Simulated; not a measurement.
## HfF4 (C2/c): relaxation for a chemical potential

Aim: the relaxed structure and energy per atom of HfF4 (C2/c), a reference for formation energies.

Method: plane-wave PAW DFT, PBEsol; relaxation of a reference phase for chemical potentials; PAW set soft_1.

### Step 1. Set-up

Symmetry: C2/c, No. 15, monoclinic system. The conventional cell has a = 11.678 Å, b = 9.851 Å, c = 7.631 Å, α = 90.00°, β = 126.14°, γ = 90.00°. Nearest to Hf lie 8 F at 2.05 to 2.16 Å. Hf has 8 F at 2.04 to 2.12 Å nearest. Nearest to F lie 2 Hf at 2.04 to 2.08 Å. Nearest to F lie 2 Hf at 2.08 to 2.16 Å. Nearest to F lie 2 Hf at 2.12 Å. Nearest to F lie 2 Hf at 2.05 to 2.07 Å. Farther neighbours and most contacts between anions are not listed.

### Step 2. Reference phase

Lattice and positions are set free, within the symmetry that the program keeps.

File pbesol/input.yaml:

```yaml
crystal:
  lattice:
    - [5.8388612, -4.9256247, 0.0]
    - [5.8388612, 4.9256247, 0.0]
    - [-4.5003578, 0.0, 6.1626035]
  atoms:
    - { symbol: Hf, position: [0.78587223, 0.21412777, 0.25] }
    - { symbol: Hf, position: [0.21412777, 0.78587223, 0.75] }
    - { symbol: Hf, position: [0.63424177, 0.77685535, 0.33352827] }
    - { symbol: Hf, position: [0.22314465, 0.36575823, 0.16647173] }
    - { symbol: Hf, position: [0.36575823, 0.22314465, 0.66647173] }
    - { symbol: Hf, position: [0.77685535, 0.63424177, 0.83352827] }
    - { symbol: F, position: [0.74193764, 0.68279756, 0.10664324] }
    - { symbol: F, position: [0.31720244, 0.25806236, 0.39335676] }
    - { symbol: F, position: [0.25806236, 0.31720244, 0.89335676] }
    - { symbol: F, position: [0.68279756, 0.74193764, 0.60664324] }
    - { symbol: F, position: [0.59852471, 0.18313963, 0.92467262] }
    - { symbol: F, position: [0.81686037, 0.40147529, 0.57532738] }
    - { symbol: F, position: [0.60669625, 0.39330375, 0.75] }
    - { symbol: F, position: [0.39330375, 0.60669625, 0.25] }
    - { symbol: F, position: [0.49792343, 0.73938819, 0.78308668] }
    - { symbol: F, position: [0.26061181, 0.50207657, 0.71691332] }
    - { symbol: F, position: [0.50207657, 0.26061181, 0.21691332] }
    - { symbol: F, position: [0.73938819, 0.49792343, 0.28308668] }
    - { symbol: F, position: [0.2763615, 0.96970536, 0.64960466] }
    - { symbol: F, position: [0.03029464, 0.7236385, 0.85039534] }
    - { symbol: F, position: [0.7236385, 0.03029464, 0.35039534] }
    - { symbol: F, position: [0.96970536, 0.2763615, 0.14960466] }
    - { symbol: F, position: [0.5, 0.0, 0.5] }
    - { symbol: F, position: [0.0, 0.5, 0.0] }
    - { symbol: F, position: [0.93686031, 0.82875857, 0.5443058] }
    - { symbol: F, position: [0.17124143, 0.06313969, 0.9556942] }
    - { symbol: F, position: [0.06313969, 0.17124143, 0.4556942] }
    - { symbol: F, position: [0.82875857, 0.93686031, 0.0443058] }
    - { symbol: F, position: [0.18313963, 0.59852471, 0.42467262] }
    - { symbol: F, position: [0.40147529, 0.81686037, 0.07532738] }
basis:
  ecutwfc: 420
  xc_grid: 2
hamiltonian:
  xc: pbesol
  pseudopotentials: { kind: paw, paw: { folder: soft_1 }, xc_functional: pbe }
kpoints:
  mp_grid: { grid: [4, 4, 5] }
scf:
  occupations: { method: fermi_dirac, width: 0.01 }
  max_iter: 150
output:
  forces: true
  stress: true
relax:
  f_tol: 0.01
  max_steps: 60
  cell: {}
checkpoint:
  write: "../pbesol.run"
  compress: false
  write_wavefunctions: false
  write_every: 100000
```

Launch:

```console
$ dft run input.yaml --threads 4 --pin off --max-ram 6594MiB --backend cpu --events-out ev --progress --plain --runs-dir out
```

Numbers of over 12 decimals in the logs are rounded to 6 here.

The log of the run:

```text
[... repeated set-up lines and file paths are left out, and long positions are rounded to six places ...]
Engine: dft, aarch64-unknown-linux-gnu
Pseudopotentials: kind: paw
Pseudopotential: Hf, paw, valence charge 26, recommended cutoff 420 eV (normal), soft_1/Hf.paw
Pseudopotential: F, paw, valence charge 7, recommended cutoff 420 eV (normal), soft_1/F.paw
Functional definition: PBEsol
  exchange = pbesol_x
  correlation = pbesol_c
Crystal: 30 atoms, lattice volume = 354.473 Å³
Basis set: ecut = 420 eV, 6971 PW (Γ), exchange–correlation on 108×108×108 points (8 copies of the dense FFT grid, shifted against one another)
Bands: 195, of which v1, the nominal top of the filled ones, is band 162 counted from 1 (161 counted from 0)
Symmetry: 4 space group operations
Space group: C2/c (ITA 15), of the structure as read, at distance tolerance 7.1e-5 Å
k-points: 27 of 80
Non-local potential: Hf, projectors of the file, l = 0: 3, l = 1: 2, l = 2: 2, l = 3: 3
Non-local potential: F, projectors of the file, l = 0: 2, l = 1: 2, l = 2: 1
PAW form: soft (Blöchl's): semilocal exchange-correlation on the pseudo side does not see the compensation charge
PAW frozen core: Hf, regenerated for the run's functional, and the local potential with it (the file was generated under x = pbe(κ = 0.804, μ = 0.219515), c = pbe(β = 0.066725))
PAW frozen core: F, regenerated for the run's functional, and the local potential with it (the file was generated under x = pbe(κ = 0.804, μ = 0.219515), c = pbe(β = 0.066725))
PAW one-centre angular grid: Hf, 590 points (default); XC on 64 Gauss nodes
PAW one-centre angular grid: F, 110 points (default); XC on 64 Gauss nodes
Initial density: superposition of atomic densities (chi_scale 0.1, normalization cell, long waves kept (reshape's long-wave potential 0.15 eV rms))
Initial wavefunctions: pseudopotential atomic-orbital guess
Functional: x = pbesol(κ = 0.804, μ = 0.123457), c = pbesol(β = 0.046)
SCF iter   1: F=—  HF=-112902.754664 eV  |F-HF|=—  |Δ(HF+E_count)|=         —  Δρ=2.32e-1  dr2=2.06e2  ethr=3.10e-3  ⟨swp⟩=6.0  Hψ=17579  notcnv=0  defer=539
preconditioner: auto → Resta (q_TF=auto, 2.688 Å⁻¹)  ε∞=5.0  [insulator: Δε(μ)=0.882 eV  Ē_g=16.398 eV  σ=0.010 eV  W_gap=1.00  n_scr=118 (ndim 8)  ℏωp=32.8 eV  f_vac=0.129  D(μ)=0.00/eV (n_scr^D=0)  ε∞_Penn≈5.0]
SCF iter   2: F=—  HF=-112857.355324 eV  |F-HF|=—  |Δ(HF+E_count)|=    4.54e1  Δρ=8.46e-2  dr2=1.64e1  ethr=3.10e-3  ⟨swp⟩=4.0  Hψ=14000  notcnv=0  defer=730
SCF iter   3: F=—  HF=-112850.129763 eV  |F-HF|=—  |Δ(HF+E_count)|=    7.23e0  Δρ=3.51e-2  dr2=5.06e0  ethr=3.10e-3  ⟨swp⟩=2.0  Hψ=9663  notcnv=0  defer=730
SCF iter   4: F=—  HF=-112848.868013 eV  |F-HF|=—  |Δ(HF+E_count)|=    1.26e0  Δρ=1.29e-2  dr2=7.74e-1  ethr=1.56e-3  ⟨swp⟩=3.0  Hψ=9146  notcnv=0  defer=730
SCF iter   5: F=—  HF=-112848.793560 eV  |F-HF|=—  |Δ(HF+E_count)|=   7.45e-2  Δρ=5.67e-3  dr2=1.85e-1  ethr=2.39e-4  ⟨swp⟩=2.9  Hψ=9137  notcnv=0  defer=730
SCF iter   6: F=—  HF=-112848.829027 eV  |F-HF|=—  |Δ(HF+E_count)|=   3.55e-2  Δρ=2.10e-3  dr2=1.98e-2  ethr=5.71e-5  ⟨swp⟩=3.0  Hψ=9231  notcnv=0  defer=730
SCF iter   7: F=—  HF=-112848.836140 eV  |F-HF|=—  |Δ(HF+E_count)|=   7.11e-3  Δρ=1.07e-3  dr2=4.91e-3  ethr=6.10e-6  ⟨swp⟩=2.0  Hψ=10610  notcnv=0  defer=730
SCF iter   8: F=—  HF=-112848.841431 eV  |F-HF|=—  |Δ(HF+E_count)|=   5.29e-3  Δρ=1.02e-3  dr2=2.73e-3  ethr=1.52e-6  ⟨swp⟩=2.0  Hψ=9016  notcnv=0  defer=730
SCF iter   9: F=—  HF=-112848.842563 eV  |F-HF|=—  |Δ(HF+E_count)|=   1.13e-3  Δρ=1.81e-4  dr2=1.68e-4  ethr=8.43e-7  ⟨swp⟩=2.0  Hψ=8422  notcnv=0  defer=730
SCF iter  10: F=—  HF=-112848.842807 eV  |F-HF|=—  |Δ(HF+E_count)|=   2.43e-4  Δρ=6.02e-5  dr2=1.14e-5  ethr=5.17e-8  ⟨swp⟩=2.0  Hψ=8283  notcnv=0  defer=730
SCF iter  11: F=—  HF=-112848.843221 eV  |F-HF|=—  |Δ(HF+E_count)|=   4.14e-4  Δρ=5.66e-5  dr2=7.35e-6  ethr=3.53e-9  ⟨swp⟩=2.0  Hψ=8341  notcnv=0  defer=730
SCF iter  12: F=—  HF=-112848.843221 eV  |F-HF|=—  |Δ(HF+E_count)|=   1.04e-7  Δρ=1.16e-5  dr2=5.93e-7  ethr=2.27e-9  ⟨swp⟩=2.0  Hψ=8204  notcnv=0  defer=730
SCF iter  13: F=—  HF=-112848.843222 eV  |F-HF|=—  |Δ(HF+E_count)|=   9.71e-7  Δρ=5.87e-6  dr2=1.16e-7  ethr=3.09e-11  ⟨swp⟩=5.5  Hψ=21209  notcnv=0
SCF iter  14: F=-112848.843222 eV  HF=-112848.843222 eV  |F-HF|=2.65e-8  |Δ(HF+E_count)|=   6.96e-9  Δρ=3.06e-6  dr2=3.06e-8  ethr=3.09e-11  ⟨swp⟩=5.1  Hψ=20215  notcnv=0
SCF 1 converged in 14 iterations: F = -112848.843222 eV  dr2 = 3.06e-8
  greatest PAW one-centre occupation: 0.999 electrons in one spin orbital (limit 2), on the Hf atom at site 5 (counted from 0), in its partial waves of l = 3
relax step   1: F+E_penalty+E_count = -112848.84322213 eV  Δ(F+E_penalty+E_count) = +0.000e0 eV  max|allowed force component| = 5.642e-2 eV/Å  Δτ_max = 0.0000 Å  P = +2.890 GPa  Ω = 354.473 Å³  (14 SCF iters, dr2 threshold 1.00e-7 eV, accepted)
[... the SCF cycles and remarks between the steps are left out from here to the last step ...]
relax step   2: F+E_penalty+E_count = -112848.87450963 eV  Δ(F+E_penalty+E_count) = -3.129e-2 eV  max|allowed force component| = 2.971e-2 eV/Å  Δτ_max = 0.0039 Å  P = -0.017 GPa  Ω = 360.401 Å³  energy of the carried Pulay correction = -1.988e-2 eV  (7 SCF iters, dr2 threshold 3.00e-6 eV, accepted)
relax step   3: F+E_penalty+E_count = -112848.87497825 eV  Δ(F+E_penalty+E_count) = -4.686e-4 eV  max|allowed force component| = 1.139e-2 eV/Å  Δτ_max = 0.0015 Å  P = -0.003 GPa  Ω = 360.301 Å³  energy of the carried Pulay correction = -1.955e-2 eV  (6 SCF iters, dr2 threshold 5.52e-8 eV, accepted)
relax step   4: F+E_penalty+E_count = -112848.87495590 eV  Δ(F+E_penalty+E_count) = +2.234e-5 eV  max|allowed force component| = 7.546e-3 eV/Å  Δτ_max = 0.0004 Å  P = -0.000 GPa  Ω = 360.316 Å³  energy of the carried Pulay correction = -1.960e-2 eV  (6 SCF iters, dr2 threshold 8.11e-9 eV, accepted)
relax step   5: F+E_penalty+E_count = -112848.89742466 eV  Δ(F+E_penalty+E_count) = -2.247e-2 eV  max|allowed force component| = 7.628e-3 eV/Å  Δτ_max = 0.0000 Å  P = +0.133 GPa  Ω = 360.316 Å³  stress off target by 1.55e-1 GPa  SCF on the basis re-selected at this cell (its energy is not comparable with the rows above)  (7 SCF iters)
relax step   6: F+E_penalty+E_count = -112848.89644928 eV  Δ(F+E_penalty+E_count) = +9.754e-4 eV  max|allowed force component| = 1.814e-3 eV/Å  Δτ_max = 0.0014 Å  P = +0.003 GPa  Ω = 360.663 Å³  energy of the carried Pulay correction = -1.165e-3 eV  (7 SCF iters, dr2 threshold 6.00e-8 eV, accepted)
iter 1 solved again at ethr=2.13e-8 eV; its pass at ethr=3.10e-3 eV (dr2=6.90e-5 eV) is discarded
SCF iter   1: F=—  HF=-112848.896935 eV  |F-HF|=—  |Δ(HF+E_count)|=         —  Δρ=4.44e-5  dr2=1.95e-7  ethr=2.13e-8  ⟨swp⟩=4.0  Hψ=36619  notcnv=0
SCF iter   2: F=—  HF=-112848.897461 eV  |F-HF|=—  |Δ(HF+E_count)|=   5.26e-4  Δρ=2.23e-5  dr2=5.42e-8  ethr=6.01e-11  ⟨swp⟩=2.9  Hψ=10091  notcnv=0
SCF iter   3: F=—  HF=-112848.897501 eV  |F-HF|=—  |Δ(HF+E_count)|=   3.94e-5  Δρ=3.75e-6  dr2=8.03e-9  ethr=1.67e-11  ⟨swp⟩=2.0  Hψ=7503  notcnv=0
SCF iter   4: F=—  HF=-112848.897502 eV  |F-HF|=—  |Δ(HF+E_count)|=   8.37e-7  Δρ=4.22e-7  dr2=1.06e-9  ethr=2.48e-12  ⟨swp⟩=2.0  Hψ=8721  notcnv=0
SCF iter   5: F=—  HF=-112848.897502 eV  |F-HF|=—  |Δ(HF+E_count)|=   5.30e-9  Δρ=2.45e-7  dr2=4.24e-10  ethr=1.00e-12  ⟨swp⟩=5.1  Hψ=20720  notcnv=0
SCF iter   6: F=-112848.897502 eV  HF=-112848.897502 eV  |F-HF|=5.82e-11  |Δ(HF+E_count)|=   2.01e-9  Δρ=1.36e-7  dr2=3.14e-11  ethr=1.00e-12  ⟨swp⟩=4.4  Hψ=18559  notcnv=0
SCF 7 converged in 6 iterations: F = -112848.897502 eV  dr2 = 3.14e-11
relax step   7: F+E_penalty+E_count = -112848.89750153 eV  Δ(F+E_penalty+E_count) = -1.052e-3 eV  max|allowed force component| = 1.805e-3 eV/Å  Δτ_max = 0.0000 Å  P = +0.006 GPa  Ω = 360.663 Å³  stress off target by 1.05e-2 GPa  SCF on the basis re-selected at this cell (its energy is not comparable with the rows above)  (6 SCF iters)
basis re-selected at this cell: Δ(F+E_penalty+E_count) = -1.052e-3 eV, ΔP = +0.003 GPa vs the last step (what re-selecting the basis moved, of the pressure what is left beyond the Pulay correction that the steps carried, after the strain that the cell walked [...]
SCF converged after 6 iterations
Free energy (F): -112848.897502 eV
Harris-Foulkes:  -112848.897502 eV  (|F-HF|=5.82e-11)
Internal energy: -112848.897502 eV  (E = F + TS)
E sigma→0 (E₀):  -112848.897502 eV
Fermi energy:    8.080092 eV
--- Per-component energies (eV) ---
  E_band       = -2102.913154
  E_kinetic    = 7132.509454
  E_local      = -62216.589678  (includes V_loc(G=0)·N_el)
  E_nonlocal   = 2536.114067
  E_hartree    = 28216.488811
  E_xc         = -3390.504136
  E_vxc        = -3854.969293  (∫ρ·V_xc dr)
  E_paw        = -50227.675187  (= ΣΔE_a)
  E_vpaw       = -2132.970188  (= ΣTr[D̂ρ^β])
  E_aug_tail   = 0.015842  (compensation charges beyond the density's cutoff)
  E_ewald      = -34907.781634
  E_core_change = 8.524961  (= ΣΔE_core)
  E_smearing   = -0.000000  (= −TS)
  E_closure    = -0.000000  (closes the sum)
  Σ components = -112848.897502   (vs F -112848.897502, Δ=0.00e0)
--- Forces (eV/Å), atoms counted from 1 ---
  atom   1  Hf     0.00000000     0.00060009     0.00000000
  atom   2  Hf    -0.00000000    -0.00060009    -0.00000000
  atom   3  Hf    -0.00082133     0.00180466    -0.00082862
  atom   4  Hf     0.00082133     0.00180466     0.00082862
  atom   5  Hf     0.00082133    -0.00180466     0.00082862
  atom   6  Hf    -0.00082133    -0.00180466    -0.00082862
  atom   7  F      0.00052888    -0.00039910    -0.00033594
  atom   8  F     -0.00052888    -0.00039910     0.00033594
  atom   9  F     -0.00052888     0.00039910     0.00033594
  atom  10  F      0.00052888     0.00039910    -0.00033594
  atom  11  F     -0.00018895     0.00066848    -0.00043500
  atom  12  F      0.00018895     0.00066848     0.00043500
  atom  13  F     -0.00000000     0.00060215     0.00000000
  atom  14  F      0.00000000    -0.00060215    -0.00000000
  atom  15  F     -0.00063731     0.00090952     0.00028107
  atom  16  F      0.00063731     0.00090952    -0.00028107
  atom  17  F      0.00063731    -0.00090952    -0.00028107
  atom  18  F     -0.00063731    -0.00090952     0.00028107
  atom  19  F      0.00024376     0.00009470    -0.00005829
  atom  20  F     -0.00024376     0.00009470     0.00005829
  atom  21  F     -0.00024376    -0.00009470     0.00005829
  atom  22  F      0.00024376    -0.00009470    -0.00005829
  atom  23  F      0.00000000     0.00000000     0.00000000
  atom  24  F      0.00000000    -0.00000000     0.00000000
  atom  25  F     -0.00012634    -0.00044472     0.00044747
  atom  26  F      0.00012634    -0.00044472    -0.00044747
  atom  27  F      0.00012634     0.00044472    -0.00044747
  atom  28  F     -0.00012634     0.00044472     0.00044747
  atom  29  F     -0.00018895    -0.00066848    -0.00043500
  atom  30  F      0.00018895    -0.00066848     0.00043500
  max |Σ_I F_I| component: 1.84e-18 eV/Å
--- Stress (GPa, compression-positive) ---
        0.005202       0.000000       0.003337
        0.000000       0.005567      -0.000000
        0.003337      -0.000000       0.008386
  P = ⅓ Tr σ = 0.0064 GPa (0.064 kbar)
--- Relaxed structure (5 steps of the walk, 5 accepted, 2 SCFs on fresh bases) ---
  F+E_penalty+E_count = -112848.89750153 eV   max|allowed force component| = 1.805e-3 eV/Å   (the final SCF, on the basis selected at the relaxed cell)
  cell:  # Å, volume = 360.6627 Å³
    - [5.872301, -4.949648, 0.00521572]
    - [5.872301, 4.949648, 0.00521572]
    - [-4.520627, 8.353521020884912e-18, 6.200224]
  atoms:
    - { symbol: Hf, position: [0.785894, 0.214106, 0.250000] }
    - { symbol: Hf, position: [0.214106, 0.785894, 0.75] }
    - { symbol: Hf, position: [0.633967, 0.776302, 0.332828] }
    - { symbol: Hf, position: [0.223698, 0.366033, 0.167172] }
    - { symbol: Hf, position: [0.366033, 0.223698, 0.667172] }
    - { symbol: Hf, position: [0.776302, 0.633967, 0.832828] }
    - { symbol: F, position: [0.741469, 0.682398, 0.106086] }
    - { symbol: F, position: [0.317602, 0.258531, 0.393914] }
    - { symbol: F, position: [0.258531, 0.317602, 0.893914] }
    - { symbol: F, position: [0.682398, 0.741469, 0.606086] }
    - { symbol: F, position: [0.598769, 0.183878, 0.925044] }
    - { symbol: F, position: [0.816122, 0.401231, 0.574956] }
    - { symbol: F, position: [0.606561, 0.393439, 0.75] }
    - { symbol: F, position: [0.393439, 0.606561, 0.250000] }
    - { symbol: F, position: [0.497750, 0.739278, 0.782874] }
    - { symbol: F, position: [0.260722, 0.502250, 0.717126] }
    - { symbol: F, position: [0.502250, 0.260722, 0.217126] }
    - { symbol: F, position: [0.739278, 0.497750, 0.282874] }
    - { symbol: F, position: [0.276521, 0.970248, 0.650288] }
    - { symbol: F, position: [0.029752, 0.723479, 0.849712] }
    - { symbol: F, position: [0.723479, 0.029752, 0.349712] }
    - { symbol: F, position: [0.970248, 0.276521, 0.150288] }
    - { symbol: F, position: [0.5, 5.551115123125783e-17, 0.5] }
    - { symbol: F, position: [6.5865281978494394e-18, 0.500000, 0] }
    - { symbol: F, position: [0.936729, 0.828354, 0.544053] }
    - { symbol: F, position: [0.171646, 0.063271, 0.955947] }
    - { symbol: F, position: [0.063271, 0.171646, 0.455947] }
    - { symbol: F, position: [0.828354, 0.936729, 0.044053] }
    - { symbol: F, position: [0.183878, 0.598769, 0.425044] }
    - { symbol: F, position: [0.401231, 0.816122, 0.074956] }
```

It took 4 min on 4 threads of Arm Neoverse V2, shared host; peak memory 2.3 GiB.

Relaxation path:

```csv
step,energy less that of the first step (eV),largest force component (eV/Å),pressure (GPa),volume (Å³)
1,0.0000,0.0564,2.89,354.47
2,-0.0313,0.0297,-0.02,360.40
3,-0.0318,0.0114,0.00,360.30
4,-0.0317,0.0075,0.00,360.32
5,-0.0542,0.0076,0.13,360.32
6,-0.0532,0.0018,0.00,360.66
7*,-0.0543,0.0018,0.01,360.66
```

Relaxation steps marked * repeat the geometry before them on a plane-wave basis chosen anew for their cell, so energy and pressure can jump there. The log counts 2 steps on a newly chosen plane-wave basis, not all of them marked here; energy and pressure can jump at such steps.

The run keeps the 4 symmetry operations that it works with, so distortions that break them were not tested.

```csv
cell as run,before,after,change
a (Å),7.639,7.680,+0.5 %
b (Å),7.639,7.680,+0.5 %
c (Å),7.631,7.673,+0.6 %
α (°),116.79,116.74,-0.0 %
β (°),116.79,116.74,-0.0 %
γ (°),80.30,80.25,-0.1 %
volume (Å³/atom),11.82,12.02,+1.7 %
```

The relaxed structure:

```xyz
30
Lattice="5.8723 -4.9496 0.0052 5.8723 4.9496 0.0052 -4.5206 0.0000 6.2002" Properties=species:S:1:pos:R:3 pbc="T T T"
Hf    4.7421   -2.8301    1.5553
Hf    2.4818    2.8301    4.6554
Hf    6.7769    0.7045    2.0710
Hf    2.7074    0.7045    1.0396
Hf    0.4470   -0.7045    4.1397
Hf    4.5166   -0.7045    5.1711
F     7.8818   -0.2924    0.6652
F     1.6025   -0.2924    2.4454
F    -0.6578    0.2924    5.5455
F     5.6215    0.2924    3.7653
F     0.4142   -2.0536    5.7396
F     4.5495   -2.0536    3.5712
F     2.4818   -1.0549    4.6554
F     4.7421    1.0549    1.5553
F     3.7251    1.1955    4.8604
F     1.2385    1.1955    4.4503
F     3.4989   -1.1955    1.3502
F     5.9854   -1.1955    1.7603
F     4.3817    3.4337    4.0384
F     0.5820    3.4337    5.2723
F     2.8423   -3.4337    2.1722
F     6.6420   -3.4337    0.9383
F     0.6758   -2.4748    3.1027
F     2.9362    2.4748    0.0026
F     7.9056   -0.5364    3.3825
F    -2.9420   -0.5364    5.9283
F    -0.6817    0.5364    2.8282
F    10.1660    0.5364    0.2823
F     2.6745    2.0536    2.6395
F     6.8098    2.0536    0.4711
```

Numbers from this step:

```
energy per atom on the program's zero : -3761.6299 eV
```

The relaxation ends with a largest force component of 0.0018 eV/Å and a pressure of 0.01 GPa.

### Step 3. Results

```yaml
formation_energy_from_hf_hcp_and_f_f2_molecule: -3.749 eV/atom
volume_per_atom_start_and_end: 11.82 and 12.02 Å³
cell_vectors_at_the_end_lengths: 7.680, 7.680, 7.673 Å
```

The cell grew by 1.7 % in volume. First to last step the energy falls by 0.054 eV, across changes of basis; the largest move, 0.005 Å, is that of F29 and 3 other atoms alike. The energy per atom is on the program's own zero and has a meaning only in differences between runs alike.

[Logs are printed without paths, hosts, clocks, repeated set-up lines and the standing remarks that a program may print on its own settings, such as how far it seeks lower states.]

[Elemental Th, Pa, Ac and Ra were run at their measured lattice, without relaxation.]

[Hosts, paths, dates, database ids (printed as entryN), source tags and the programs' standing remarks are cut or masked in the printed files.]
